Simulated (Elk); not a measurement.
# NbAgO3 (Pm-3m): optical spectra by all-electron TDDFT kernels and BSE

Wanted: ε₂ and ε(0) of NbAgO3 (Pm-3m) at five levels, with cost.

Main program and level: Elk 11.2.3 (patched build); PBEsol with a scissors shift, linear response and BSE, all-electron APW+lo.

Most raw output is cut from this account.

**1. The starting structure**

Symmetry: Pm-3m, No. 221, cubic system. Conventional cell: a = 4.024 Å, b = 4.024 Å, c = 4.024 Å, α = 90.00°, β = 90.00°, γ = 90.00°. Nearest to Nb lie 6 O at 2.01 Å. Nearest to Ag lie 12 O at 2.85 Å. Nearest to O lie 2 Nb at 2.01 Å. Farther neighbours and most contacts between anions are not listed.

The cell and positions are those that the Materials Project relaxed with its own functionals (PBE, PBE+U or r2SCAN), kept fixed.

**2. Ground state**

The input, elk.in:

```
tasks
  0

xctype
  22

rgkmax
  8.5

gmaxvr
  18.0

lmaxapw
  10

lmaxo
  8

nxlo
  2

lorbcnd
  .true.

autolinengy
  .true.

tshift
  .false.

ngridk
  6 6 6

swidth
  0.0005

maxscl
  80

sppath
  './'

avec
  7.6042314693 0.0000000000 0.0000000000
  0.0000000000 7.6042314693 0.0000000000
  0.0000000000 0.0000000000 7.6042314693

atoms
  3
  'Nb.in'
  1
  0.0000000000 0.0000000000 0.0000000000
  'Ag.in'
  1
  0.5000000000 0.5000000000 0.5000000000
  'O.in'
  3
  0.5000000000 0.0000000000 0.0000000000
  0.0000000000 0.5000000000 0.0000000000
  0.0000000000 0.0000000000 0.5000000000
```

Command:

```bash
$ OMP_NUM_THREADS=4 elk > log
```

Run time: 74 s. Hardware: 4 threads of Arm Neoverse V2, shared host; peak memory 0.48 GiB.

Gap 1.32 eV, least direct gap 1.53 eV on this mesh.

**3. TB09 potential**

The TB09 potential is fitted to give wider gaps than a GGA at the cost of a density functional; the difference of the two least direct gaps sets the scissors shift.

elk.in: that of step 2 with these lines changed.

```diff
@@ -4,3 +4,3 @@
 xctype
-  22
+  100 208 12
 
@@ -18,9 +18,3 @@
 
-nxlo
-  2
-
 lorbcnd
-  .true.
-
-autolinengy
   .true.
@@ -37,3 +31,12 @@
 maxscl
-  80
+  35
+
+mixtype
+  3
+
+epspot
+  1.e-5
+
+epsengy
+  1.0
```

Command:

```bash
$ OMP_NUM_THREADS=4 elk > log
```

Run time: 3.5 min. Hardware: 4 threads; peak memory 0.48 GiB.

Gap 1.73 eV, least direct gap 1.73 eV on this mesh. The potential's own target was not met, but the gap had settled. The shift taken is 0.193 eV.

**4. Shifted mesh for spectra**

Spectra converge faster on a mesh shifted off the symmetry points, so the states are solved again there.

elk.in: that of step 3 with these lines changed.

```diff
@@ -4,3 +4,3 @@
 xctype
-  100 208 12
+  22
 
@@ -18,3 +18,9 @@
 
+nxlo
+  2
+
 lorbcnd
+  .true.
+
+autolinengy
   .true.
@@ -25,3 +31,3 @@
 ngridk
-  6 6 6
+  4 4 4
 
@@ -31,12 +37,9 @@
 maxscl
-  35
+  80
 
-mixtype
-  3
+vkloff
+  0.05 0.15 0.25
 
-epspot
-  1.e-5
-
-epsengy
-  1.0
+nempty
+  10
```

Command:

```bash
$ OMP_NUM_THREADS=4 elk > log
```

Elapsed: 3.6 min, on 4 threads; peak memory 0.63 GiB.

Gap 1.40 eV, least direct gap 1.62 eV on this mesh.

**5. Independent particles**

The simplest spectrum: a sum over transitions, no local fields.

elk.in: that of step 4 with these lines changed.

```diff
@@ -1,3 +1,4 @@
 tasks
-  0
+  120
+  121
 
@@ -33,8 +34,2 @@
 
-swidth
-  0.0005
-
-maxscl
-  80
-
 vkloff
@@ -44,2 +39,20 @@
   10
+
+swidth
+  0.00551
+
+scissor
+  0.00708
+
+gmaxrf
+  2.5
+
+wplot
+  214 100 0
+  0.0 0.3942
+
+optcomp
+  1 1
+  2 2
+  3 3
```

Command:

```bash
$ OMP_NUM_THREADS=4 elk > log
```

Wall time 6.1 s (4 threads); peak memory 0.29 GiB.

ε(0) = 8.21, tallest peak 8.59 at 4.66 eV.

**6. RPA with local fields**

Local fields come in through the Hartree kernel.

elk.in: that of step 5 with these lines changed.

```diff
@@ -1,4 +1,3 @@
 tasks
-  120
-  121
+  320
 
@@ -47,3 +46,3 @@
 gmaxrf
-  2.5
+  1.5
 
@@ -57,2 +56,5 @@
   3 3
+
+fxctype
+  1
```

Command:

```bash
$ OMP_NUM_THREADS=4 elk > log
```

Elapsed: 45 s, on 4 threads; peak memory 0.33 GiB; 2.9 min of CPU time.

ε(0) = 8.08, tallest peak 8.69 at 4.66 eV.

**7. Bootstrap kernel**

The bootstrap kernel is long-ranged and tied to the screening, and can bind an exciton.

elk.in: that of step 6 with these lines changed.

```diff
@@ -58,3 +58,3 @@
 fxctype
-  1
+  210
```

Command:

```bash
$ OMP_NUM_THREADS=4 elk > log
```

Elapsed: 46 s, on 4 threads; peak memory 0.33 GiB.

ε(0) = 8.94, tallest peak 9.85 at 3.11 eV.

**8. Adiabatic LDA kernel**

A local kernel lacks the 1/q² term that binds excitons in a solid.

elk.in: that of step 7 with these lines changed.

```diff
@@ -58,3 +58,3 @@
 fxctype
-  210
+  3
```

Command:

```bash
$ OMP_NUM_THREADS=4 elk > log
```

Run time: 49 s. Hardware: 4 threads; peak memory 0.33 GiB.

ε(0) = 8.13, tallest peak 8.67 at 4.66 eV.

**9. Inverse dielectric matrix**

The static inverse dielectric matrix screens the electron-hole attraction in the next steps.

elk.in: that of step 8 with these lines changed.

```diff
@@ -1,3 +1,3 @@
 tasks
-  320
+  180
 
@@ -46,3 +46,3 @@
 gmaxrf
-  1.5
+  2.5
 
@@ -56,5 +56,2 @@
   3 3
-
-fxctype
-  3
```

Command:

```bash
$ OMP_NUM_THREADS=4 elk > log
```

Elapsed: 17 min, on 4 threads; peak memory 0.33 GiB; 65 min of CPU time.

**10. BSE**

Light makes an electron and a hole together. The Bethe-Salpeter equation adds their screened attraction and their exchange, in a window of bands around the gap.

elk.in: that of step 9 with these lines changed.

```diff
@@ -1,3 +1,5 @@
 tasks
-  180
+  185
+  186
+  187
 
@@ -57,2 +59,8 @@
 
+nvbse
+  4
+
+ncbse
+  4
+
 sppath
```

Command:

```bash
$ OMP_NUM_THREADS=4 elk > log
```

Wall time 3.1 min (4 threads); peak memory 0.36 GiB; 14 min of CPU time.

ε(0) = 4.86, tallest peak 6.71 at 2.81 eV; lowest state 1.527 eV.

The ε₂, BSE has structure finer than the step of the table below, so its rows give means over 0.25 eV, whole bins alone (the curve runs from 0 to 10.7 eV). Peaks (eV: height): 1.604: 5.30, 2.807: 6.71.

Broadening 0.15 eV; scissors 0.19 eV from TB09; shifted mesh; transition window only; mean of xx, yy and zz. Limits: finite bands, cutoff and mesh; coarse k mesh; exciton not shown settled in the k mesh. The ε₂, BSE by photon energy; means over each step:

photon energy (eV), ε₂, BSE and a bar:
```
     0.25       0.06 
     0.50       0.13 #
     0.75       0.25 #
     1.00       0.48 ##
     1.25       1.19 #####
     1.50       3.90 ##################
     1.75       4.49 #####################
     2.00       3.82 #################
     2.25       3.80 #################
     2.50       4.45 ####################
     2.75       6.56 ##############################
     3.00       6.22 ############################
     3.25       5.36 ########################
     3.50       4.66 #####################
     3.75       4.35 ####################
     4.00       3.51 ################
     4.25       2.61 ############
     4.50       1.75 ########
     4.75       1.13 #####
     5.00       0.83 ####
     5.25       0.62 ###
     5.50       0.55 ##
     5.75       0.55 ##
     6.00       0.36 ##
     6.25       0.17 #
     6.50       0.10 
     6.75       0.07 
     7.00       0.06 
     7.25       0.05 
     7.50       0.04 
     7.75       0.03 
     8.00       0.03 
     8.25       0.03 
     8.50       0.02 
     8.75       0.02 
     9.00       0.02 
     9.25       0.02 
     9.50       0.01 
     9.75       0.01 
    10.00       0.01 
    10.25       0.01 
    10.50       0.01
```

**11. BSE, triplet (no exchange term)**

elk.in: that of step 10 with these lines changed.

```diff
@@ -65,2 +65,5 @@
 
+hxbse
+  .false.
+
 sppath
```

Command:

```bash
$ OMP_NUM_THREADS=4 elk > log
```

The job ended after 2.2 min (4 threads; peak memory 0.34 GiB; 9.4 min of CPU time).

The lowest triplet lies at 1.521 eV; without spin-orbit coupling triplets are dark, so no spectrum is read.

**12. BSE, no direct term**

elk.in: that of step 11 with these lines changed.

```diff
@@ -65,3 +65,3 @@
 
-hxbse
+hdbse
   .false.
```

Command:

```bash
$ OMP_NUM_THREADS=4 elk > log
```

Run time: 52 s. Hardware: 4 threads; peak memory 0.36 GiB; 4.8 min of CPU time.

ε(0) = 4.18, tallest peak 5.79 at 3.26 eV; lowest state 1.815 eV.

**13. BSE, fewer transitions**

elk.in: that of step 12 with these lines changed.

```diff
@@ -60,9 +60,6 @@
 nvbse
-  4
+  3
 
 ncbse
-  4
-
-hdbse
-  .false.
+  3
```

Command:

```bash
$ OMP_NUM_THREADS=4 elk > log
```

Run time: 2.4 min. Hardware: 4 threads; peak memory 0.35 GiB.

ε(0) = 4.40, tallest peak 5.70 at 2.96 eV; lowest state 1.527 eV.

**14. BSE, beyond Tamm-Dancoff**

elk.in: that of step 13 with these lines changed.

```diff
@@ -60,6 +60,9 @@
 nvbse
-  3
+  4
 
 ncbse
-  3
+  4
+
+bsefull
+  .true.
```

Command:

```bash
$ OMP_NUM_THREADS=4 elk > log
```

Run time: 5.3 min. Hardware: 4 threads; peak memory 0.41 GiB; 21 min of CPU time.

ε(0) = 4.86, tallest peak 6.72 at 2.81 eV; lowest state 1.526 eV.

**15. BSE, more valence bands than there are**

elk.in: that of step 14 with these lines changed.

```diff
@@ -60,3 +60,3 @@
 nvbse
-  4
+  200
 
@@ -64,5 +64,2 @@
   4
-
-bsefull
-  .true.
```

Command:

```bash
$ OMP_NUM_THREADS=4 elk > log
```

Run time: 0.74 s. Hardware: 4 threads; peak memory 0.15 GiB.

The run stopped with an error after 0.74 s.

The program's words: Error(genidxbse): not enough valence states, reduce nvbse

The fault put into this input: more valence bands than there are.

**16. The spectra together**

All on the shifted 4×4×4 mesh, broadened by 0.15 eV. Times are wall times on 4 threads of Arm Neoverse V2, shared host, good to a factor of about two. BSE times leave out the screening step.

```csv
level,ε(0),tallest peak (eV),height,lowest state (eV),binding (eV),time
independent particles,8.21,4.66,8.59,-,-,6.1 s
RPA with local fields,8.08,4.66,8.69,-,-,45 s
bootstrap kernel,8.94,3.11,9.85,-,-,46 s
adiabatic LDA kernel,8.13,4.66,8.67,-,-,49 s
BSE,4.86,2.81,6.71,1.527,0.285,3.1 min
"BSE, triplet (no exchange term)",-,-,-,1.521,0.291,2.2 min
"BSE, no direct term",4.18,3.26,5.79,1.815,-0.003,52 s
"BSE, fewer transitions",4.40,2.96,5.70,1.527,0.285,2.4 min
"BSE, beyond Tamm-Dancoff",4.86,2.81,6.72,1.526,0.286,5.3 min
```

**17. Results**

| Property | Result |
| --- | --- |
| PBEsol gap | 1.32 eV |
| TB09 gap | 1.73 eV (loop not fully converged; the shift rests on it) |
| lowest exciton, BSE | 1.53 eV (not settled in the k mesh) |
| kernel nearest to BSE | bootstrap kernel |

**Reading.** Judged by the weight under ε₂ up to 1 eV above the direct gap, bootstrap kernel comes nearest to BSE (81 % of it); the others hold 64 % (independent particles), 62 % (adiabatic LDA kernel) and 62 % (RPA with local fields). BSE puts the lowest exciton at 1.53 eV, 0.29 eV under the least direct gap on this mesh; one mesh cell's Coulomb term is 0.31 eV, so the binding is not shown settled. Local fields lower ε(0) from 8.21 to 8.08. BSE gives 4.86 from its narrow window of bands, against 4.18 without the direct term. No kernel puts its tallest peak under the direct gap; smaller peaks under it are not judged by this test. The variant «triplet (no exchange term)» moves the lowest state by −0.006 eV. The variant «no direct term» moves the lowest state by +0.288 eV. The variant «fewer transitions» moves the lowest state by under 1 meV. The variant «beyond Tamm-Dancoff» moves the lowest state by under 1 meV. The mesh is coarse, so peak shapes are jagged and only trends between levels carry over. The shifted mesh breaks the symmetry, so axes that should agree can differ.

[Paths, hosts, dates, memory and timing lines, banners, echoed tables and standing remarks are left out of the program output.]

[Logs are printed without paths, hosts, clocks, repeated set-up lines and the standing remarks that a program may print on its own settings, such as how far it seeks lower states.]

[Runs of the session that timed out or met a known fault of the program may be left out.]

[Hosts, paths, dates, database ids (printed as entryN), source tags and the programs' standing remarks are cut or masked in the printed files.]
